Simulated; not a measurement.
# Angle-resolved view of monolayer LaTe2

How far below the vacuum do the levels of monolayer LaTe2 lie, and where along the normal do they sit?

Program: an electronic-structure code. Level of theory: DFT, PBEsol+U, plane-wave PAW, default files, scalar-relativistic, in the first sound run; inputs show where later runs differ. Results are calculated unless marked as measured.

**1. Set-up**

It takes space group P4/nmm (No. 129, tetragonal). Conventional cell: a = 4.556 Å, b = 4.556 Å, c = 9.176 Å, α = 90.00°, β = 90.00°, γ = 90.00°. La has 9 Te at 3.32 to 3.40 Å nearest. Te has 5 La at 3.32 to 3.33 Å nearest. Nearest to Te lie 4 Te at 3.22 Å and 4 La at 3.40 Å. Farther neighbours and most contacts between anions are not listed.

Structure file:

```cif
data_structure
_symmetry_space_group_name_H-M 'P4/nmm:1'
_symmetry_Int_Tables_number 129
_cell_length_a 4.5560
_cell_length_b 4.5560
_cell_length_c 9.1760
_cell_angle_alpha 90.000
_cell_angle_beta 90.000
_cell_angle_gamma 90.000
_cell_volume 190.47
loop_
_atom_site_label
_atom_site_type_symbol
_atom_site_symmetry_multiplicity
_atom_site_Wyckoff_symbol
_atom_site_fract_x
_atom_site_fract_y
_atom_site_fract_z
_atom_site_occupancy
La1 La 2 c 0.00000 0.50000 0.72500 1
Te1 Te 2 c 0.00000 0.50000 0.36200 1
Te2 Te 2 a 0.50000 0.50000 0.00000 1
```

**2. The crystal that the slab is cut from**

The crystal itself, as given and without relaxation, is the reference for what the surface changes.

input.yaml

```yaml
crystal:
  lattice:
    - [4.556, 0.0, 0.0]
    - [0.0, 4.556, 0.0]
    - [0.0, 0.0, 9.176]
  atoms:
    - { symbol: La, position: [0.0, 0.5, 0.725] }
    - { symbol: La, position: [0.5, 0.0, 0.275] }
    - { symbol: Te, position: [0.0, 0.5, 0.362] }
    - { symbol: Te, position: [0.5, 0.0, 0.638] }
    - { symbol: Te, position: [0.5, 0.5, 0.0] }
    - { symbol: Te, position: [0.0, 0.0, 0.0] }
kpoints:
  mp_grid: { grid: [6, 6, 4] }
scf:
  occupations: { method: fermi_dirac, width: 0.02 }
  n_extra_bands: 4
hamiltonian:
  xc: pbesol
  pseudopotentials: { kind: paw }
  hubbard: [{ species: La, l: f, u_eff: 6 }]
output:
  forces: true
  stress: true
```

Run with:

```sh
$ dft run input.yaml --threads 4 --pin off --max-ram 8192MiB --backend cpu --events-out ev --progress --plain --runs-dir out
```

Numbers of over 12 decimals in the logs are rounded to 6 here.

The program printed:

```text
La: projections on atomic orbitals take those of the free atom [Kr 4d10] 4f0 5s2 5p6 5d1 6s2, of charge +0.00 (hamiltonian.pseudopotentials.projection_atoms); the dataset's partial waves leave at most 1.9e-5 of an orbital's norm unspanned inside its sphere
Te: projections on atomic orbitals take those of the free atom [Kr] 4d10 5s2 5p4, of charge +0.00 (hamiltonian.pseudopotentials.projection_atoms); the dataset's partial waves leave at most 7.8e-6 of an orbital's norm unspanned inside its sphere
scf.n_extra_bands = 4 over 43 filled bands (N_el = 86.0): the run solves 47 bands
Engine: dft, aarch64-unknown-linux-gnu
Pseudopotentials: kind: paw
Pseudopotential: La, paw, valence charge 11, recommended cutoff 420 eV (normal), La.paw
Pseudopotential: Te, paw, valence charge 16, recommended cutoff 420 eV (normal), Te.paw
Functional definition: PBEsol
  exchange = pbesol_x
  correlation = pbesol_c
Crystal: 6 atoms, lattice volume = 190.467 Å³
Basis set: ecut = 420 eV, 3711 PW (Γ), exchange–correlation on 64×64×128 points (8 copies of the dense FFT grid, shifted against one another)
Bands: 47, of which v1, the nominal top of the filled ones, is band 43 counted from 1 (42 counted from 0)
Symmetry: 16 space group operations
Space group: P4/nmm (ITA 129), of the structure as read, at distance tolerance 5.8e-5 Å
k-points: 30 of 144
Non-local potential: La, projectors of the file, l = 0: 3, l = 1: 2, l = 2: 2, l = 3: 3
Non-local potential: Te, projectors of the file, l = 0: 2, l = 1: 2, l = 2: 2, l = 3: 2
PAW form: soft (Blöchl's): semilocal exchange-correlation on the pseudo side does not see the compensation charge
PAW frozen core: La, regenerated for the run's functional, and the local potential with it (the file was generated under x = pbe(κ = 0.804, μ = 0.219515), c = pbe(β = 0.066725))
PAW frozen core: Te, regenerated for the run's functional, and the local potential with it (the file was generated under x = pbe(κ = 0.804, μ = 0.219515), c = pbe(β = 0.066725))
PAW one-centre angular grid: La, 590 points (default); XC on 64 Gauss nodes
PAW one-centre angular grid: Te, 590 points (default); XC on 64 Gauss nodes
Initial density: superposition of atomic densities (chi_scale 0.1, normalization cell, long waves of neutral atoms under a Hubbard term (reshape's long-wave potential 0.15 eV rms, cloud 3.45 Å wide))
Initial wavefunctions: pseudopotential atomic-orbital guess
Functional: x = pbesol(κ = 0.804, μ = 0.123457), c = pbesol(β = 0.046)
SCF iter   1: F=—  HF=-39938.741602 eV  |F-HF|=—  |Δ(HF+E_count)|=         —  Δρ=3.87e-2  dr2=1.40e1  ethr=3.10e-3  ⟨swp⟩=9.0  Hψ=5770  notcnv=0
preconditioner: auto → Kerker (q_TF=auto, 2.390 Å⁻¹)  [metal: Δε(μ)=0.024 eV  Ē_g=5.856 eV  σ=0.020 eV  W_gap=0.27  n_scr=46 (ndim 8)  ℏωp=14.7 eV  f_vac=0.000  D(μ)=4.25/eV (n_scr^D=28)]
SCF iter   2: F=—  HF=-39936.946834 eV  |F-HF|=—  |Δ(HF+E_count)|=    1.79e0  Δρ=1.93e-2  dr2=4.03e0  ethr=3.10e-3  ⟨swp⟩=4.1  Hψ=2526  notcnv=0  defer=6
preconditioner: auto → Resta (q_TF=auto, 2.390 Å⁻¹)  ε∞=6.6  [insulator: Δε(μ)=0.067 eV  Ē_g=6.220 eV  σ=0.020 eV  W_gap=0.66  n_scr=46 (ndim 8)  ℏωp=14.7 eV  f_vac=0.000  D(μ)=2.29/eV (n_scr^D=8)  ε∞_Penn≈6.6]
SCF iter   3: F=—  HF=-39936.226203 eV  |F-HF|=—  |Δ(HF+E_count)|=   7.21e-1  Δρ=4.70e-3  dr2=1.40e-1  ethr=3.10e-3  ⟨swp⟩=4.7  Hψ=2267  notcnv=0  defer=6
SCF iter   4: F=—  HF=-39936.200132 eV  |F-HF|=—  |Δ(HF+E_count)|=   2.61e-2  Δρ=1.63e-3  dr2=1.21e-2  ethr=1.63e-4  ⟨swp⟩=4.3  Hψ=2477  notcnv=0  defer=6
SCF iter   5: F=—  HF=-39936.198628 eV  |F-HF|=—  |Δ(HF+E_count)|=   1.50e-3  Δρ=4.52e-4  dr2=9.48e-4  ethr=1.41e-5  ⟨swp⟩=3.8  Hψ=2136  notcnv=0  defer=6
SCF iter   6: F=—  HF=-39936.198486 eV  |F-HF|=—  |Δ(HF+E_count)|=   1.43e-4  Δρ=1.04e-4  dr2=2.82e-5  ethr=1.10e-6  ⟨swp⟩=2.3  Hψ=2406  notcnv=0  defer=6
SCF iter   7: F=—  HF=-39936.198566 eV  |F-HF|=—  |Δ(HF+E_count)|=   7.99e-5  Δρ=3.97e-5  dr2=4.25e-6  ethr=3.28e-8  ⟨swp⟩=2.2  Hψ=2716  notcnv=0  defer=6
SCF iter   8: F=—  HF=-39936.198566 eV  |F-HF|=—  |Δ(HF+E_count)|=   9.35e-7  Δρ=8.90e-6  dr2=1.86e-7  ethr=4.95e-9  ⟨swp⟩=2.1  Hψ=1974  notcnv=0  defer=6
SCF iter   9: F=-39936.198566 eV  HF=-39936.198566 eV  |F-HF|=4.87e-9  |Δ(HF+E_count)|=   1.89e-8  Δρ=2.24e-6  dr2=9.74e-9  ethr=1.16e-10  ⟨swp⟩=5.5  Hψ=5717  notcnv=0
SCF 1 converged in 9 iterations: F = -39936.198566 eV  dr2 = 9.74e-9
  greatest PAW one-centre occupation: 0.998 electrons in one spin orbital (limit 2), on the Te atom at site 5 (counted from 0), in its partial waves of l = 2
SCF converged after 9 iterations
Free energy (F): -39936.198566 eV
Harris-Foulkes:  -39936.198566 eV  (|F-HF|=4.87e-9)
Internal energy: -39936.195678 eV  (E = F + TS)
E sigma→0 (E₀):  -39936.197122 eV
Entropy (-TS):   -0.002888 eV (-0.481 meV/atom)
Fermi energy:    11.002299 eV
--- Per-component energies (eV) ---
  E_band       = -1016.835872
  E_kinetic    = 1108.447222
  E_local      = -5582.849625  (includes V_loc(G=0)·N_el)
  E_nonlocal   = -1040.788058
  E_hartree    = 3431.823164
  E_xc         = -773.299389
  E_vxc        = -715.233314  (∫ρ·V_xc dr)
  E_hubbard    = 0.488085  (on-site DFT+U / exact-exchange correction)
  E_vhub       = 0.484841  (the Hubbard potential's part of the band-sum identity)
  E_paw        = -28994.771993  (= ΣΔE_a)
  E_vpaw       = -1650.541480  (= ΣTr[D̂ρ^β])
  E_aug_tail   = -0.000703  (compensation charges beyond the density's cutoff)
  E_ewald      = -8087.082661
  E_core_change = 1.838280  (= ΣΔE_core)
  E_smearing   = -0.002888  (= −TS)
  E_closure    = 0.000000  (closes the sum)
  Σ components = -39936.198566   (vs F -39936.198566, Δ=0.00e0)
--- Forces (eV/Å), atoms counted from 1 ---
  atom   1  La     0.00000000     0.00000000     0.11398377
  atom   2  La     0.00000000     0.00000000    -0.11398377
  atom   3  Te     0.00000000     0.00000000     0.18374286
  atom   4  Te     0.00000000     0.00000000    -0.18374286
  atom   5  Te     0.00000000     0.00000000     0.00000000
  atom   6  Te     0.00000000     0.00000000    -0.00000000
  max |Σ_I F_I| component: 2.69e-17 eV/Å
--- Stress (GPa, compression-positive) ---
       -1.046481       0.000000       0.000000
        0.000000      -1.046481       0.000000
        0.000000       0.000000      -0.747251
  P = ⅓ Tr σ = -0.9467 GPa (-9.467 kbar)
Occupation matrices written to <dir>
```

The job ended after 6.8 s (4 threads of Arm Neoverse V1, shared host; peak memory 0.89 GiB; 24 s of CPU time).

Numbers from this step:

| Item | Value |
| --- | --- |
| free energy | -39936.1986 eV |
| energy at zero smearing | -39936.1971 eV |
| smearing term TS | 0.002888 eV |
| Fermi energy | 11.00 eV |
| symmetry operations | 16 |
| pressure | -0.9467 GPa |

The largest force, 0.18 eV/Å, shows that the atoms would still move at this level, mesh and basis.

**3. Relaxing the atoms**

System of this step: LaTe2. The cell holds 6 atoms: 4 Te and 2 La. Cell: a = 4.556 Å, b = 4.556 Å, c = 21.643 Å, α = 90.0°, β = 90.0°, γ = 90.0°. It derives from LaTe2. How the cell was made: sheets cut from a layered crystal; 1 sheet. Regions: L1, 1 atom (1 Te); L2, 1 atom (1 La); L3, 2 atoms (2 Te); rest, 2 atoms (1 La and 1 Te). Vacuum lies along c.

The cut or typed positions aren't at rest, and spectra shift with geometry, so the relaxation comes first. A dispersion term is on.

input.yaml

```yaml
crystal:
  lattice:
    - [4.556, 0.0, 0.0]
    - [0.0, 4.556, 0.0]
    - [0.0, 0.0, 21.643424]
  atoms:
    - { symbol: Te, position: [0.0, 0.5, 0.653474423] }
    - { symbol: La, position: [0.5, 0.0, 0.616589686] }
    - { symbol: Te, position: [0.5, 0.5, 0.5] }
    - { symbol: Te, position: [0.0, 0.0, 0.5] }
    - { symbol: La, position: [0.0, 0.5, 0.383410314] }
    - { symbol: Te, position: [0.5, 0.0, 0.346525577] }
kpoints:
  mp_grid: { grid: [6, 6, 1] }
scf:
  occupations: { method: fermi_dirac, width: 0.02 }
  n_extra_bands: 8
hamiltonian:
  xc: pbesol
  pseudopotentials: { kind: paw }
  dispersion: d3bj
  hubbard: [{ species: La, l: f, u_eff: 6 }]
output:
  forces: true
  write_potential: true
  volumetric_format: []
relax:
  f_tol: 0.03
  max_steps: 45
```

The program printed:

```text
[...]
Crystal: 6 atoms, lattice volume = 449.255 Å³
Basis set: ecut = 420 eV, 8777 PW (Γ), exchange–correlation on 64×64×300 points (8 copies of the dense FFT grid, shifted against one another)
Bands: 51, of which v1, the nominal top of the filled ones, is band 43 counted from 1 (42 counted from 0)
Symmetry: 16 space group operations
[...]
k-points: 10 of 36
[...]
iter 1 solved again at ethr=2.53e-3 eV; its pass at ethr=3.10e-3 eV (dr2=2.18e0 eV) is discarded
[...]
SCF iter   8: F=-39937.149993 eV  HF=-39937.149992 eV  |F-HF|=4.95e-7  |Δ(HF+E_count)|=   5.47e-6  Δρ=2.03e-5  dr2=9.53e-7  ethr=1.71e-8  ⟨swp⟩=12.5  Hψ=4809  notcnv=0
SCF 1 converged in 8 iterations: F = -39937.149993 eV  dr2 = 9.53e-7
[...]
relax step   1: F+E_penalty+E_count = -39937.14999282 eV  Δ(F+E_penalty+E_count) = +0.000e0 eV  max|allowed force component| = 5.983e-1 eV/Å  Δτ_max = 0.0000 Å  (8 SCF iters, dr2 threshold 2.25e-5 eV, accepted)
[...]
SCF iter   6: F=-39937.159894 eV  HF=-39937.159891 eV  |F-HF|=2.91e-6  |Δ(HF+E_count)|=   2.44e-5  Δρ=1.89e-5  dr2=5.21e-6  ethr=2.60e-8  ⟨swp⟩=13.3  Hψ=4844  notcnv=0
SCF 2 converged in 6 iterations: F = -39937.159894 eV  dr2 = 5.21e-6
relax step   2: F+E_penalty+E_count = -39937.15989425 eV  Δ(F+E_penalty+E_count) = -9.901e-3 eV  max|allowed force component| = 6.752e-1 eV/Å  Δτ_max = 0.1922 Å  (6 SCF iters, dr2 threshold 2.24e-5 eV, accepted)
SCF iter   1: F=—  HF=-39937.218995 eV  |F-HF|=—  |Δ(HF+E_count)|=         —  Δρ=2.30e-3  dr2=1.81e-2  ethr=1.75e-4  ⟨swp⟩=6.2  Hψ=1374  notcnv=0  defer=21
[...]
SCF iter   5: F=-39937.215963 eV  HF=-39937.215969 eV  |F-HF|=5.20e-6  |Δ(HF+E_count)|=   8.41e-6  Δρ=2.40e-5  dr2=8.95e-6  ethr=3.31e-8  ⟨swp⟩=13.5  Hψ=4977  notcnv=0
SCF 3 converged in 5 iterations: F = -39937.215963 eV  dr2 = 8.95e-6
relax step   3: F+E_penalty+E_count = -39937.21596348 eV  Δ(F+E_penalty+E_count) = -5.607e-2 eV  max|allowed force component| = 8.537e-2 eV/Å  Δτ_max = 0.1008 Å  (5 SCF iters, dr2 threshold 2.85e-5 eV, accepted)
SCF iter   1: F=—  HF=-39937.216856 eV  |F-HF|=—  |Δ(HF+E_count)|=         —  Δρ=4.60e-4  dr2=1.09e-3  ethr=1.38e-5  ⟨swp⟩=5.1  Hψ=1082  notcnv=0  defer=21
[...]
SCF iter   6: F=-39937.216674 eV  HF=-39937.216674 eV  |F-HF|=1.15e-9  |Δ(HF+E_count)|=   8.61e-8  Δρ=1.25e-6  dr2=1.22e-8  ethr=1.16e-10  ⟨swp⟩=11.6  Hψ=3655  notcnv=0
SCF 4 converged in 6 iterations: F = -39937.216674 eV  dr2 = 1.22e-8
relax step   4: F+E_penalty+E_count = -39937.21667402 eV  Δ(F+E_penalty+E_count) = -7.105e-4 eV  max|allowed force component| = 2.601e-2 eV/Å  Δτ_max = 0.0187 Å  (6 SCF iters, accepted)
NSCF: frozen V_eff on 10 k-points
the band table was solved once a step of the walk had ended and its energy, with any forces and stress, was formed, with the checks that follow a solve (2643 applications of the Hamiltonian). They found nothing against the state; the energy, forces and stress were not computed again (output.eigenvalues in the input reference)
SCF converged after 6 iterations
Free energy (F): -39937.216674 eV
[...]
Internal energy: -39937.216155 eV  (E = F + TS)
E sigma→0 (E₀):  -39937.216415 eV
Entropy (-TS):   -0.000519 eV (-0.086 meV/atom)
Fermi energy:    1.926804 eV
[...]
--- Forces (eV/Å), atoms counted from 1 ---
  atom   1  Te     0.00000000     0.00000000     0.02601157
  atom   2  La     0.00000000     0.00000000     0.00753803
  atom   3  Te     0.00000000     0.00000000     0.00000000
  atom   4  Te     0.00000000     0.00000000     0.00000000
  atom   5  La     0.00000000     0.00000000    -0.00753803
  atom   6  Te     0.00000000     0.00000000    -0.02601157
  max |Σ_I F_I| component: 1.01e-28 eV/Å
--- Band table (eV; the first three rows and the last of 10) ---
  k-point 0: bands = [... 39 lower, 0.6008, 0.6942, 0.6942, 2.0469, 2.6239, 2.6239, 3.6028, 3.6642, ... 4 higher]
  k-point 1: bands = [... 39 lower, 0.4008, 0.4339, 0.8358, 2.0337, 2.0357, 2.6307, 3.2548, 3.4532, ... 4 higher]
  k-point 2: bands = [... 39 lower, -0.0059, 0.5932, 0.8548, 0.8982, 1.2282, 3.4071, 3.5264, 3.6885, ... 4 higher]
  k-point 9: bands = [... 39 lower, -0.4655, 0.4974, 0.4974, 3.8406, 3.8406, 4.2542, 4.2542, 4.5313, ... 4 higher]
Occupation matrices written to <dir>
--- Relaxed structure (4 steps of the walk, 4 accepted, 0 SCFs on fresh bases) ---
  F+E_penalty+E_count = -39937.21667402 eV   max|allowed force component| = 2.601e-2 eV/Å
  atoms:
    - { symbol: Te, position: [0, 0.5, 0.653516] }
    - { symbol: La, position: [0.5, 0, 0.611544] }
    - { symbol: Te, position: [0.5, 0.5, 0.500000] }
    - { symbol: Te, position: [0, 0, 0.500000] }
    - { symbol: La, position: [0, 0.5, 0.388456] }
    - { symbol: Te, position: [0.5, 0, 0.346484] }
```

Run time: 18 s. Hardware: 4 threads; peak memory 1.1 GiB.

Relaxation path:

```
step  energy less that of the first step (eV)  largest force component (eV/Å)
   1                                   0.0000                          0.5983
   2                                  -0.0099                          0.6752
   3                                  -0.0660                          0.0854
   4                                  -0.0667                          0.0260
```

The run keeps the 16 symmetry operations that it works with, so distortions that break them were not tested.

The atoms that moved most (Å):

```csv
atom,dx,dy,dz,length
La2,0.000,0.000,-0.109,0.109
La5,0.000,0.000,0.109,0.109
```

The relaxed structure:

```cif
data_structure
_symmetry_space_group_name_H-M 'P 1'
_symmetry_Int_Tables_number 1
_cell_length_a 4.5560
_cell_length_b 4.5560
_cell_length_c 21.6434
_cell_angle_alpha 90.000
_cell_angle_beta 90.000
_cell_angle_gamma 90.000
_cell_volume 449.26
loop_
_atom_site_label
_atom_site_type_symbol
_atom_site_fract_x
_atom_site_fract_y
_atom_site_fract_z
_atom_site_occupancy
Te1 Te 0.00000 0.50000 0.65352 1
La2 La 0.50000 0.00000 0.61154 1
Te3 Te 0.50000 0.50000 0.50000 1
Te4 Te 0.00000 0.00000 0.50000 1
La5 La 0.00000 0.50000 0.38846 1
Te6 Te 0.50000 0.00000 0.34648 1
```

This step gave:

* free energy: -39937.2167 eV
* energy at zero smearing: -39937.2164 eV
* smearing term TS: 5.19e-4 eV
* Fermi energy: 1.927 eV
* work function, upper face: 4.699 eV
* work function, lower face: 4.699 eV

The relaxation ends 11 meV an atom lower, with a largest force component of 0.026 eV/Å.

**4. Layer-resolved bands, DOS and potential**

The main run: bands along the zone's path, the projected DOS and the planar potential.

input.yaml

```yaml
crystal:
  lattice:
    - [4.556, 0.0, 0.0]
    - [0.0, 4.556, 0.0]
    - [0.0, 0.0, 21.643424]
  atoms:
    - { symbol: Te, position: [0.0, 0.5, 0.6535157332] }
    - { symbol: La, position: [0.5, 0.0, 0.6115439843] }
    - { symbol: Te, position: [0.5, 0.5, 0.5] }
    - { symbol: Te, position: [0.0, 0.0, 0.5] }
    - { symbol: La, position: [0.0, 0.5, 0.3884560157] }
    - { symbol: Te, position: [0.5, 0.0, 0.3464842668] }
kpoints:
  mp_grid: { grid: [6, 6, 1] }
scf:
  occupations: { method: fermi_dirac, width: 0.02 }
  n_extra_bands: 12
hamiltonian:
  xc: pbesol
  pseudopotentials: { kind: paw }
  hubbard: [{ species: La, l: f, u_eff: 6 }]
output:
  forces: true
  write_potential: true
  volumetric_format: []
  efg: { contact_densities: true }
  dos:
    projected: true
    de: 0.05
    e_range: [-30, 12]
    method: { smearing: { sigma: 0.12, scheme: gaussian } }
  eigenstates:
    kpoints:
      - [0.5, 0.5, 0.0]
      - [0.475, 0.475, 0.0]
      - [0.45, 0.45, 0.0]
      - [0.425, 0.425, 0.0]
      - [0.4, 0.4, 0.0]
      - [0.375, 0.375, 0.0]
      # [... 40 more points ...]
      - [0.5, 0.42857143, 0.0]
      - [0.5, 0.46428571, 0.0]
    e_range: [-8.0, 6.0]
    unfold:
      supercell_matrix: [[1, 0, 0], [0, 1, 0], [0, 0, 1]]
      layers:
        axis: 3
        edges: [0.161671, 0.444228, 0.444328, 0.555672, 0.555772, 0.838329]
```

The program printed:

```text
[...]
Te, La: output.efg is read without spin–orbit coupling, which moves field gradients at and beside such atoms by some per cent and up to a factor of two; PAW files take it under magnetization.noncollinear and magnetization.spin_orbit
[...]
Crystal: 6 atoms, lattice volume = 449.255 Å³
Basis set: ecut = 420 eV, 8777 PW (Γ), exchange–correlation on 64×64×300 points (8 copies of the dense FFT grid, shifted against one another)
Bands: 55, of which v1, the nominal top of the filled ones, is band 43 counted from 1 (42 counted from 0)
Symmetry: 16 space group operations
[...]
k-points: 10 of 36
[...]
SCF iter   9: F=-39935.135459 eV  HF=-39935.135459 eV  |F-HF|=8.00e-10  |Δ(HF+E_count)|=   4.63e-9  Δρ=6.81e-7  dr2=2.77e-9  ethr=1.16e-10  ⟨swp⟩=34.8  Hψ=5466  notcnv=0
SCF 1 converged in 9 iterations: F = -39935.135459 eV  dr2 = 2.77e-9
[...]
SCF converged after 9 iterations
Free energy (F): -39935.135459 eV
[...]
Internal energy: -39935.134939 eV  (E = F + TS)
E sigma→0 (E₀):  -39935.135199 eV
Entropy (-TS):   -0.000519 eV (-0.087 meV/atom)
Fermi energy:    1.926806 eV
[...]
--- Forces (eV/Å), atoms counted from 1 ---
  atom   1  Te     0.00000000     0.00000000     0.12500272
  atom   2  La     0.00000000     0.00000000     0.08942119
  atom   3  Te     0.00000000     0.00000000     0.00000000
  atom   4  Te     0.00000000     0.00000000     0.00000000
  atom   5  La    -0.00000000     0.00000000    -0.08942119
  atom   6  Te     0.00000000     0.00000000    -0.12500272
  max |Σ_I F_I| component: 2.52e-29 eV/Å
--- PAW observables at the nuclei: V_zz in 10²¹ V/m², potentials from the cell's mean, atoms counted from 1 ---
  atom   1  Te V_zz =   -15.349899   η = 0.0000   by run symmetry: allowed
            electrostatic potential = -8640.587686 V   contact ρ = 1466634.419126 e/Å³
  atom   2  La V_zz =    +7.714426   η = 0.0000   by run symmetry: allowed
            electrostatic potential = -9863.758405 V   contact ρ = 2244026.707174 e/Å³
  atom   3  Te V_zz =   -32.449019   η = 0.0000   by run symmetry: allowed
            electrostatic potential = -8639.448214 V   contact ρ = 1466677.891068 e/Å³
  atom   4  Te V_zz =   -32.449019   η = 0.0000   by run symmetry: allowed
            electrostatic potential = -8639.448214 V   contact ρ = 1466677.891068 e/Å³
  atom   5  La V_zz =    +7.714426   η = 0.0000   by run symmetry: allowed
            electrostatic potential = -9863.758405 V   contact ρ = 2244026.707174 e/Å³
  atom   6  Te V_zz =   -15.349899   η = 0.0000   by run symmetry: allowed
            electrostatic potential = -8640.587686 V   contact ρ = 1466634.419126 e/Å³
--- Band table (eV; the first three rows and the last of 10) ---
  k-point 0: bands = [... 39 lower, 0.6008, 0.6942, 0.6942, 2.0469, 2.6239, 2.6239, 3.6028, 3.6642, ... 8 higher]
  k-point 1: bands = [... 39 lower, 0.4007, 0.4339, 0.8357, 2.0337, 2.0357, 2.6307, 3.2548, 3.4532, ... 8 higher]
  k-point 2: bands = [... 39 lower, -0.0059, 0.5932, 0.8548, 0.8982, 1.2281, 3.4071, 3.5264, 3.6885, ... 8 higher]
  k-point 9: bands = [... 39 lower, -0.4655, 0.4973, 0.4973, 3.8406, 3.8406, 4.2541, 4.2541, 4.5312, ... 8 higher]
Occupation matrices written to <dir>
```

Run time: 25 s. Hardware: 4 threads; peak memory 1.8 GiB; 94 s of CPU time.

This step gave:

| Property | Result |
| --- | --- |
| free energy | -39935.1355 eV |
| energy at zero smearing | -39935.1352 eV |
| zero of energy | Fermi level |
| share of occupied states in no projected shell | 0.0045 of the occupied states in the window |
| DOS at the Fermi level | 1.668 states/eV/cell |

(Continued in part 2 of 3.)

[Logs are printed without paths, hosts, clocks, repeated set-up lines and the standing remarks that a program may print on its own settings, such as how far it seeks lower states.]

[Hosts, paths, dates, database ids (printed as entryN), source tags and the programs' standing remarks are cut or masked in the printed files.]

[Maps of the electrostatic potential energy from the program leave out the sawtooth potential of an applied field or a dipole correction, so their vacuum need not be flat; work functions include it.]
